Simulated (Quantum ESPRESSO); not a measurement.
**CaF2 (Fluorite): from Born charge to LO-TO splitting**

How high does the longitudinal optical mode of CaF2 (Fluorite) lie, given the transverse one, the Born charge and ε∞?

Program: Quantum ESPRESSO 7.5. Level of theory: DFT LDA, scalar-relativistic, plane waves, PseudoDojo norm-conserving pseudopotentials. Results are calculated unless marked as measured.

**1. The relaxed structure**

Symmetry: Fm-3m, No. 225, cubic system. Conventional cell: a = 5.320 Å, b = 5.320 Å, c = 5.320 Å, α = 90.00°, β = 90.00°, γ = 90.00°. Ca has 8 F at 2.30 Å nearest. Nearest to F lie 4 Ca at 2.30 Å. Farther neighbours and most contacts between anions are not listed.

This is the cell after its relaxation at this level of theory, not the database cell from which that began.

**2. What the response run gave**

A linear-response run on the relaxed cell, with the response to an electric field; only its zone-centre results are used. Cutoff 84 Ry, k mesh 6×6×6.

Log:

```text
[banners, grids, parts of the stress and lines that vanish by symmetry left out]
Program PHONON v.7.5
     Reading xml data from directory:

[...]
Exchange-correlation= PW
                           (   1   4   0   0   0   0   0)
[...]
kinetic-energy cut-off    =      84.0000  Ry
     charge density cut-off    =     336.0000  Ry
     convergence threshold     =      1.0E-18
[...]
Exchange-correlation= PW
                           (   1   4   0   0   0   0   0)
[...]
q = (   0.0000000   0.0000000   0.0000000 )
     49 Sym.Ops. (with q -> -q+G )
     G cutoff =  430.1693  (  26469 G-vectors)     FFT grid: ( 45, 45, 45)
     number of k points=    16
[...]
Mode symmetry, O_h (m-3m)  point group:
[...]
Dielectric constant
[...]
End of electric fields calculation
          Dielectric constant in cartesian axis
          (       2.364203051      -0.000000000       0.000000000 )
          (       0.000000000       2.364203051       0.000000000 )
          (       0.000000000       0.000000000       2.364203051 )
          Effective charges (d Force / dE) in cartesian axis without acoustic sum rule applied (asr)
           atom    1  Ca    Mean Z*:        2.38211
      Ex  (        2.38211       -0.00000        0.00000 )
      Ey  (       -0.00000        2.38211        0.00000 )
      Ez  (        0.00000        0.00000        2.38211 )
           atom    2  F     Mean Z*:       -1.19062
      Ex  (       -1.19062        0.00000        0.00000 )
      Ey  (        0.00000       -1.19062        0.00000 )
      Ez  (        0.00000        0.00000       -1.19062 )
           atom    3  F     Mean Z*:       -1.19062
      Ex  (       -1.19062        0.00000        0.00000 )
      Ey  (        0.00000       -1.19062        0.00000 )
      Ez  (        0.00000        0.00000       -1.19062 )
          Effective charges Sum: Mean:        0.00087
[...]
Effective charges (d Force / dE) in cartesian axis with asr applied:
           atom    1  Ca    Mean Z*:        2.38182
[...]
atom    2  F     Mean Z*:       -1.19091
[...]
atom    3  F     Mean Z*:       -1.19091
[...]
Representation #   1 modes #   1   2   3
[...]
End of self-consistent calculation
     Convergence has been achieved
     Representation #   2 modes #   4   5   6
[...]
End of self-consistent calculation
     Convergence has been achieved
     Representation #   3 modes #   7   8   9
[...]
End of self-consistent calculation
     Convergence has been achieved
[...]
Dielectric constant in cartesian axis
          (       2.364203051      -0.000000000       0.000000000 )
          (       0.000000000       2.364203051       0.000000000 )
          (       0.000000000       0.000000000       2.364203051 )
          Effective charges (d Force / dE) in cartesian axis without acoustic sum rule applied (asr)
           atom    1  Ca    Mean Z*:        2.38211
      Ex  (        2.38211       -0.00000        0.00000 )
      Ey  (       -0.00000        2.38211        0.00000 )
      Ez  (        0.00000        0.00000        2.38211 )
           atom    2  F     Mean Z*:       -1.19062
      Ex  (       -1.19062        0.00000        0.00000 )
      Ey  (        0.00000       -1.19062        0.00000 )
      Ez  (        0.00000        0.00000       -1.19062 )
           atom    3  F     Mean Z*:       -1.19062
      Ex  (       -1.19062        0.00000        0.00000 )
      Ey  (        0.00000       -1.19062        0.00000 )
      Ez  (        0.00000        0.00000       -1.19062 )
          Effective charges Sum: Mean:        0.00087
[...]
Effective charges (d Force / dE) in cartesian axis with asr applied:
           atom    1  Ca    Mean Z*:        2.38182
[...]
atom    2  F     Mean Z*:       -1.19091
[...]
atom    3  F     Mean Z*:       -1.19091
[...]
q = (    0.000000000   0.000000000   0.000000000 )
[...]
freq (    1) =      -0.078152 [THz] =      -2.606864 [cm-1]
     freq (    2) =      -0.078152 [THz] =      -2.606864 [cm-1]
     freq (    3) =      -0.078152 [THz] =      -2.606864 [cm-1]
     freq (    4) =       8.358809 [THz] =     278.819849 [cm-1]
     freq (    5) =       8.358809 [THz] =     278.819849 [cm-1]
     freq (    6) =       8.358809 [THz] =     278.819849 [cm-1]
     freq (    7) =      10.180154 [THz] =     339.573379 [cm-1]
     freq (    8) =      10.180154 [THz] =     339.573379 [cm-1]
     freq (    9) =      10.180154 [THz] =     339.573379 [cm-1]
[...]
Mode symmetry, O_h (m-3m)  point group:
     freq (   1-   3) =         -2.6  [cm-1]   --> T_1u G_15  G_4- I
     freq (   4-   6) =        278.8  [cm-1]   --> T_1u G_15  G_4- I
     freq (   7-   9) =        339.6  [cm-1]   --> T_2g G_25' G_5+ R

   JOB DONE.
```

```csv
quantity,value
cell volume Ω (Å³),37.651
mass of Ca (u),40.078
mass of F (u),18.998
"Born charge of Ca, raw (e)",2.382
"Born charge of F, raw (e)",-1.191
ε∞,2.364
ω(TO) after the sum rule (cm⁻¹),278.8
```

**3. The calculation**

The charges must sum to zero over the cell; taking off their mean, 0.000 e, leaves Z* = 2.382 e on Ca. In the polar mode Ca moves against the two F, so the reduced mass is μ = 40.08 × 38.00 / 78.07 = 19.505 u.

A longitudinal wave builds up a field that adds to the restoring force: ω(LO)² = ω(TO)² + 4π Z*² / (μ Ω ε∞), in Hartree atomic units. With μ = 35555 electron masses and Ω = 254.08 bohr³ the second term is 3.3378e-06 Ha², or 160778 cm⁻² (1 Ha = 219474.6 cm⁻¹).

So ω(LO) = √(77746 + 160778) = 488.4 cm⁻¹, and by the Lyddane-Sachs-Teller relation ε₀ = ε∞ (ω(LO)/ω(TO))² = 7.25.

**4. Check against the program**

The analysis program adds the same non-analytic term to the full matrix, here for q along (1 0 0).

Log:

```text
[banners, grids, parts of the stress and lines that vanish by symmetry left out]
[banner, memory and clock lines left out]
Program DYNMAT v.7.5

     Reading Dynamical Matrix from file g.dyn
     ...Force constants read
     ...epsilon and Z* read

     Polarizability (A^3 units)
     multiply by 0.687411 for Clausius-Mossotti correction
         4.087402    0.000000    0.000000
        -0.000000    4.087402    0.000000
         0.000000    0.000000    4.087402

     IR activities are in (D/A)^2/amu units

# mode   [cm-1]    [THz]      IR
    1     -0.00   -0.0000    0.0000
    2      0.00    0.0000    0.0000
[...]
8    339.59   10.1806    0.0000
    9    488.39   14.6417    6.7103

[end of the log left out, with the tail of the file of modes that dynmat.x writes under the same name]
```

ε₀ comes from the program's run without a direction of q.

```csv
quantity,by hand,program
ω(LO) (cm⁻¹),488.4,488.4
ε₀,7.25,7.25
```

**5. Outcome**

```json
{"TO mode": "278.8 cm⁻¹", "LO mode": "488.4 cm⁻¹", "static dielectric constant": "7.253"}
```

**Reading.** The LO mode of CaF2 (Fluorite) lies at 488 cm⁻¹, 210 cm⁻¹ above the TO mode; the formula meets the program within 0.1 cm⁻¹, as it must for a cubic crystal with one polar mode. ω(LO)² − ω(TO)² goes with Z*²/ε∞: an error of 5 % in ε∞ would move the LO mode by 7.9 cm⁻¹, and semilocal functionals tend to overestimate ε∞. These are harmonic values at zero temperature, at the volume of this functional, for the structure held cubic; stability elsewhere in the zone is no part of this calculation.

Wall times in the study that this comes from, which may hold more runs than are used here (LDA, CaF2, 3 atoms, k-mesh 6×6×6, cutoff 84 Ry), on shared hosts:

| program | run | hardware | runs | wall time |
| --- | --- | --- | --- | --- |
| Quantum ESPRESSO's pw.x | SCF | 4 MPI ranks of Intel Xeon 6975P-C (Granite Rapids) | 1 | 4.1 s |
| Quantum ESPRESSO's ph.x | phonons by linear response | 4 MPI ranks of Intel Xeon 6975P-C (Granite Rapids) | 1 | 69 s |
| Quantum ESPRESSO's dynmat.x | zone-centre modes, IR and Raman | 1 thread of Intel Xeon 6975P-C (Granite Rapids) | 2 | 0.66 to 0.71 s each |

Each time is that of one step. Some steps read the files of earlier runs, which need not all be listed here.

[Host names and launcher messages were left out of these logs when they were recorded.]

[Logs are printed without paths, hosts, clocks, repeated set-up lines and the standing remarks that a program may print on its own settings, such as how far it seeks lower states.]

[Hosts, paths, dates, database ids (printed as entryN), source tags and the programs' standing remarks are cut or masked in the printed files.]
